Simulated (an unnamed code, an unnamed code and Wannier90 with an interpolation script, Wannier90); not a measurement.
## SiC (F-43m): quasiparticle bands by Wannier interpolation

Wanted: quasiparticle gap and band widths of SiC (F-43m) over the whole zone.

Method: LDA, Wannier functions and G0W0, plane waves, PAW, in the unnamed code.

**The experiments to reproduce.**

- Gap 2.39 eV: band gap at cryogenic temperature; bulk crystal (literature value) (quoted in “Silicon carbide diodes for neutron detection”, 2020, arxiv:2009.14696).

- Gap 2.4 eV: Tauc optical (indirect) gap of annealed polycrystalline 3C-SiC; UV-VIS spectroscopic ellipsometry, Tauc analysis; film (CVD ultrathin polycrystalline film, annealed, about 5 nm grains) (“On-Demand CMOS-Compatible Fabrication of Ultrathin Self-Aligned SiC Nanowire Arrays”, 2018, pmc:6267454).

## Step 1: Starting point

Symmetry: F-43m, No. 216, cubic system. Conventional cell: a = 4.358 Å, b = 4.358 Å, c = 4.358 Å, α = 90.00°, β = 90.00°, γ = 90.00°. Nearest to Si lie 4 C at 1.89 Å. Nearest to C lie 4 Si at 1.89 Å. Farther neighbours are not listed.

The cell and positions come from the Crystallography Open Database and are kept as given unless a step says otherwise. The default PAW set here is soft_2. Its files were made with PBE.

## Step 2: LDA bands

Levels along a band path, at the cheap level, show where the edges lie and whether the meshes to come will hold them.

This step: DFT, LDA, plane waves, PAW.

input.yaml reads:

```yaml
crystal:
  lattice:
    - [0.0, 2.179, 2.179]
    - [2.179, 0.0, 2.179]
    - [2.179, 2.179, 0.0]
  atoms:
    - { symbol: Si, position: [0.0, 0.0, 0.0] }
    - { symbol: C, position: [0.75, 0.75, 0.75] }
kpoints:
  mp_grid: { grid: [10, 10, 10] }
  band_path:
    path:
      - [[0.0, 0.0, 0.0], [-0.5, -0.5, 0.0], [-0.375, -0.375, 0.25]]
      - [[-0.375, 0.0, 0.375], [0.0, 0.0, 0.0], [0.0, 0.0, 0.5], [-0.5, -0.25, 0.25], [-0.5, -0.5, 0.0]]
    npoints: 10
hamiltonian:
  xc: lda
scf:
  occupations: { method: fermi_dirac, width: 0.02 }
  n_extra_bands: 30
output:
  eigenvalues: true
  fatbands: true
  write_density: true
  write_potential: true
  elf: true
  volumetric_format: npy
```

The run is started by

```
dft run input.yaml --threads 12 --pin off --max-ram 22118MiB --backend cpu --events-out ev --progress --plain --runs-dir out
```

Numbers of over 12 decimals in the logs are rounded to 6 here.

The log of the run:

```text
scf.n_extra_bands = 30 over 4 filled bands (N_el = 8.0): the run solves 34 bands
Engine: dft, aarch64-unknown-linux-gnu
Pseudopotentials: kind: paw
Pseudopotential: Si, paw, valence charge 4, recommended cutoff 420 eV (normal), Si.paw
Pseudopotential: C, paw, valence charge 4, recommended cutoff 420 eV (normal), C.paw
Functional definition: SPW92
  exchange = slater_x
  correlation = pw_c
Crystal: 2 atoms, lattice volume = 20.692 Å³
Basis set: ecut = 420 eV, 411 PW (Γ)
Bands: 34, of which v1, the nominal top of the filled ones, is band 4 counted from 1 (3 counted from 0)
Symmetry: 24 space group operations
Space group: F-43m (ITA 216), of the structure as read, at distance tolerance 2.7e-5 Å
k-points: 47 of 1000 (time reversal used)
Non-local potential: Si, projectors of the file, l = 0: 2, l = 1: 2, l = 2: 2
Non-local potential: C, projectors of the file, l = 0: 2, l = 1: 2, l = 2: 1
PAW form: soft (Blöchl's): semilocal exchange-correlation on the pseudo side does not see the compensation charge
PAW frozen core: Si, regenerated for the run's functional, and the local potential with it (the file was generated under x = pbe(κ = 0.804, μ = 0.219515), c = pbe(β = 0.066725))
PAW frozen core: C, regenerated for the run's functional, and the local potential with it (the file was generated under x = pbe(κ = 0.804, μ = 0.219515), c = pbe(β = 0.066725))
PAW one-centre angular grid: Si, 110 points (default); XC on 64 Gauss nodes
PAW one-centre angular grid: C, 110 points (default); XC on 64 Gauss nodes
Initial density: superposition of atomic densities (neutral atoms: chi_scale 0, normalization atom), corrected by the library's trained network
Initial wavefunctions: pseudopotential atomic-orbital guess
Functional: x = slater, c = lda
SCF iter   1: F=—  HF=-852.198591 eV  |F-HF|=—  |Δ(HF+E_count)|=         —  Δρ=7.56e-3  dr2=1.22e-2  ethr=1.77e-3  ⟨swp⟩=5.5  Hψ=7999  notcnv=0  defer=521
preconditioner: auto → none  [insulator: Δε(μ)=1.242 eV  Ē_g=40.784 eV  σ=0.020 eV  W_gap=1.00  n_scr=0 (ndim 8)  ℏωp=23.1 eV  f_vac=0.000  D(μ)=0.00/eV (n_scr^D=0)  ε∞_Penn≈1.3]
SCF iter   2: F=—  HF=-852.195502 eV  |F-HF|=—  |Δ(HF+E_count)|=   3.09e-3  Δρ=3.31e-3  dr2=2.18e-3  ethr=1.52e-4  ⟨swp⟩=1.0  Hψ=1974  notcnv=0  defer=989
SCF iter   3: F=—  HF=-852.194827 eV  |F-HF|=—  |Δ(HF+E_count)|=   6.75e-4  Δρ=2.32e-4  dr2=7.66e-6  ethr=2.72e-5  ⟨swp⟩=2.8  Hψ=804  notcnv=0  defer=1106
SCF iter   4: F=—  HF=-852.194827 eV  |F-HF|=—  |Δ(HF+E_count)|=   7.89e-7  Δρ=2.95e-5  dr2=1.55e-7  ethr=9.57e-8  ⟨swp⟩=2.1  Hψ=620  notcnv=0  defer=1106
iter 5 did not close the SCF: its close was put off for the readings that it lacked (scf_convergence_deferred on its scf_iter line)
SCF iter   5: F=-852.194827 eV  HF=-852.194827 eV  |F-HF|=3.11e-10  |Δ(HF+E_count)|=   4.20e-8  Δρ=3.34e-6  dr2=1.25e-9  ethr=1.94e-9  ⟨swp⟩=1.8  Hψ=558  notcnv=0  defer=1106
SCF iter   6: F=-852.194827 eV  HF=-852.194827 eV  |F-HF|=1.25e-12  |Δ(HF+E_count)|=  1.17e-10  Δρ=1.48e-7  dr2=2.30e-12  ethr=1.56e-11  ⟨swp⟩=8.0  Hψ=10278  notcnv=0
SCF 1 converged in 6 iterations: F = -852.194827 eV  dr2 = 2.30e-12
[...]
NSCF: frozen V_eff on 62 k-points
SCF converged after 6 iterations
Free energy (F): -852.194827 eV
Harris-Foulkes:  -852.194827 eV  (|F-HF|=1.25e-12)
Internal energy: -852.194827 eV  (E = F + TS)
E sigma→0 (E₀):  -852.194827 eV
Fermi energy:    9.903308 eV
--- Per-component energies (eV) ---
  E_band       = 27.043678
  E_kinetic    = 135.699862
  E_local      = -106.257628  (includes V_loc(G=0)·N_el)
  E_nonlocal   = 53.909600
  E_hartree    = 31.770525
  E_xc         = -104.702942
  E_vxc        = -109.364299  (∫ρ·V_xc dr)
  E_paw        = -577.977640  (= ΣΔE_a)
  E_vpaw       = -10.484908  (= ΣTr[D̂ρ^β])
  E_aug_tail   = 0.000012  (compensation charges beyond the density's cutoff)
  E_ewald      = -284.783780
  E_core_change = 0.147163  (= ΣΔE_core)
  E_smearing   = -0.000000  (= −TS)
  E_closure    = 0.000000  (closes the sum)
  Σ components = -852.194827   (vs F -852.194827, Δ=0.00e0)
--- Band table (eV; the first three rows and the last of 47) ---
  k-point 0: bands = [-6.0747, 9.2440, 9.2440, 9.2440, 15.5111, 16.4432, 16.4432, 16.4432, ... 26 higher]
  k-point 1: bands = [-5.8787, 8.2459, 9.1096, 9.1096, 15.7288, 16.6851, 16.6851, 16.7355, ... 26 higher]
  k-point 2: bands = [-5.2987, 6.1356, 8.8015, 8.8015, 15.3977, 17.0450, 17.0450, 17.9332, ... 26 higher]
  k-point 46: bands = [-0.7549, 2.0945, 4.4221, 4.6509, 13.8663, 17.1709, 19.1833, 20.2908, ... 26 higher]
```

Wall time 0.98 s (12 threads of Arm Neoverse V2, shared host); peak memory 0.34 GiB.

This step gave:

```yaml
filled_bands: 4
gap: 1.317 eV
valence_top_at: Γ
conduction_bottom_at: X
least_direct_gap: 4.510 eV
```

The gap is indirect, with the least direct gap 3.19 eV higher.

The electronic bands at the labelled points (eV, zero at the top of the highest nominally filled band; v1 is the highest filled band, c1 the lowest empty one):

| point | v4 | v3 | v2 | v1 | c1 | c2 | c3 | c4 |
| --- | --- | --- | --- | --- | --- | --- | --- | --- |
| Γ | -15.32 | 0.00 | 0.00 | 0.00 | 6.27 | 7.20 | 7.20 | 7.20 |
| halfway | -13.71 | -3.30 | -1.94 | -1.94 | 3.98 | 6.24 | 10.44 | 10.44 |
| X | -10.22 | -7.82 | -3.19 | -3.19 | 1.32 | 4.19 | 13.82 | 13.82 |
| halfway | -10.16 | -7.66 | -4.24 | -3.04 | 2.05 | 5.18 | 13.16 | 13.38 |
| U | -10.22 | -7.28 | -5.57 | -2.60 | 3.04 | 7.65 | 11.70 | 12.30 |
| jump to K | -10.22 | -7.28 | -5.57 | -2.60 | 3.04 | 7.65 | 11.70 | 12.30 |
| halfway | -13.53 | -4.44 | -2.94 | -0.54 | 6.67 | 7.78 | 8.14 | 8.92 |
| Γ | -15.32 | 0.00 | 0.00 | 0.00 | 6.27 | 7.20 | 7.20 | 7.20 |
| halfway | -14.12 | -4.27 | -0.61 | -0.61 | 5.93 | 7.80 | 7.80 | 9.24 |
| L | -11.70 | -8.55 | -1.06 | -1.06 | 5.38 | 7.14 | 7.14 | 9.91 |
| halfway | -11.04 | -7.84 | -3.71 | -2.27 | 5.17 | 7.19 | 10.03 | 10.86 |
| W | -9.97 | -7.04 | -5.02 | -4.71 | 5.14 | 9.33 | 9.36 | 9.62 |
| halfway | -10.10 | -7.51 | -4.09 | -4.06 | 3.01 | 5.88 | 11.81 | 13.12 |
| X | -10.22 | -7.82 | -3.19 | -3.19 | 1.32 | 4.19 | 13.82 | 13.82 |

The electronic bands as a text plot (rows in eV, shown from -8.0 to 7.3 only):

```
    7.0 |++++++          +       ++++++++      ++++++++     +
    6.4 |+++   +        +       +    +++++++                 +
    5.7 |   +   +              +            +++++ +++
    5.1 |    ++  +     +     ++                  +   +++++++  +
    4.4 |         +++++     +                                  ++
    3.8 |      +           +                                ++
    3.2 |       +         +
    2.5 |        +      ++                                    +
    1.9 |         ++   +                                       +
    1.3 |           +++                                         +
    0.6 |
    0.0 |**                      **********
   -0.7 |  **                  **   **     *****
   -1.3 |   ***              **   ***    *      *****
   -1.9 |      *           **    *        *        * *
   -2.6 |    ** **       **       **                * **
   -3.2 |      *  *******       **         *         *  *      **
   -3.9 |                      *                      *       *
   -4.5 |       *      *     ** *           *          * *****
   -5.1 |        *      **  *  *             *          ****
   -5.8 |                 **
   -6.4 |         **        ***               *
   -7.0 |           *     **                            *****
   -7.7 |            *****                     *      **     ****
         Γ           X  U|K            Γ         L        W     X
```

Valence density in the ac plane of a cell with a along [110], b along [-110] and c along [001] of the cube at fractional y = 0.000, with atoms of Si and C within 0.2 Å of it. It is the smooth field of the valence electrons, not physical close to the nuclei.

Ten even steps from '_' (0.1 e/Å³) to '@' (1.8 e/Å³), each cell a mean:
```
__....______..______....____....__
....__________........________....
..____________......____________..
__________________________________
__________________________________
________..______________....______
____..::--::..________..----..____
____::**##++::______..==####==..__
....==%%@@%%==......--**@@@@**::..
..::++%%@@%%++::..::==##@@@@##--::
..::==++**++==::....--++++++++--..
__..::::::::::..____::::::::::::__
```
Columns run along a (6.2 Å), rows up along c (4.4 Å), edges of the conventional cell, whose origin can differ from the input's. Atoms in or near the plane, at fractional coordinates: Si at (0.50, 0.00), Si at (0.00, 0.00), C at (0.75, 0.25), C at (0.25, 0.25).

Electrostatic potential energy in the ac plane of a cell with a along [110], b along [-110] and c along [001] of the cube at fractional y = 0.000, with atoms of Si and C within 0.2 Å of it. With pseudopotentials it is smooth inside the atoms' cores, unlike the true potential.

Values in eV, 7 rows by 16 columns, each cell a mean:
```
-43 -25   0   9  10   6 -13 -38 -43 -25   0   9  10   6 -13 -38
  2   5   9  11  11  10   7   3   2   5   9  11  11  10   7   3
 12  12  12  11  11  12  12  12  12  12  12  11  11  12  12  12
 13  13  11   9   8  11  12  13  13  13  11   9   8  11  12  13
 11  11   2 -28 -36 -10   9  11  11  11   2 -28 -36 -10   9  11
 -8   0  -5 -39 -47 -18   2  -5  -8   0  -5 -39 -47 -18   2  -5
-51 -32  -3   4   4   3 -18 -46 -51 -32  -3   4   4   3 -18 -46
```
Columns run along a (6.2 Å; values clipped at the 3rd and 97th percentile), rows up along c (4.4 Å), edges of the conventional cell, whose origin can differ from the input's. Atoms in or near the plane, at fractional coordinates: Si at (0.50, 0.00), Si at (0.00, 0.00), C at (0.75, 0.25), C at (0.25, 0.25).

## Step 3: Overlaps and projections on 10×10×10

This step: overlaps and projections of LDA states for Wannier90, plane waves, PAW.

input.yaml, the sections that differ from step 2:

```yaml
kpoints:
  mp_grid: { grid: [10, 10, 10] }
scf:
  occupations: { method: fixed }
  n_extra_bands: 30
output:
  wannier:
    kmesh: [10, 10, 10]
    projections:
      - { species: C, l: s, shell: 2 }
      - { species: C, l: p, shell: 2 }
      - { species: Si, l: p, shell: 3 }
    minimise: false
    seedname: w
    disentanglement: { window: [0.54, 34.02], frozen_window: [0.54, 13.36] }
# crystal, hamiltonian: as in step 2
```

The log of the run:

```text
[...]
Crystal: 2 atoms, lattice volume = 20.692 Å³
Basis set: ecut = 420 eV, 411 PW (Γ)
Bands: 34, of which v1, the nominal top of the filled ones, is band 4 counted from 1 (3 counted from 0)
Symmetry: 24 space group operations
[...]
k-points: 47 of 1000 (time reversal used)
[...]
Fermi energy:    9.244025 eV
[...]
--- Band table (eV; the first three rows and the last of 47) ---
  k-point 0: bands = [-6.0747, 9.2440, 9.2440, 9.2440, 15.5111, 16.4432, 16.4432, 16.4432, ... 26 higher]
  k-point 1: bands = [-5.8787, 8.2459, 9.1096, 9.1096, 15.7288, 16.6851, 16.6851, 16.7355, ... 26 higher]
  k-point 2: bands = [-5.2987, 6.1356, 8.8015, 8.8015, 15.3977, 17.0450, 17.0450, 17.9332, ... 26 higher]
  k-point 46: bands = [-0.7549, 2.0945, 4.4221, 4.6509, 13.8663, 17.1709, 19.1833, 20.2908, ... 26 higher]
[key lines of the parts left out:]
SCF converged after 6 iterations
Free energy (F): -852.194827 eV
```

Run time: 1.6 s. Hardware: 12 threads; peak memory 0.56 GiB; 8.1 s of CPU time.

[end of part 1 of 3]

[Paths, hosts, dates, memory and timing lines, banners, echoed tables and standing remarks are left out of the program output.]

[Logs are printed without paths, hosts, clocks, repeated set-up lines and the standing remarks that a program may print on its own settings, such as how far it seeks lower states.]

[Runs of the session that timed out or met a known fault of the program may be left out.]

[Hosts, paths, dates, database ids (printed as entryN), source tags and the programs' standing remarks are cut or masked in the printed files.]
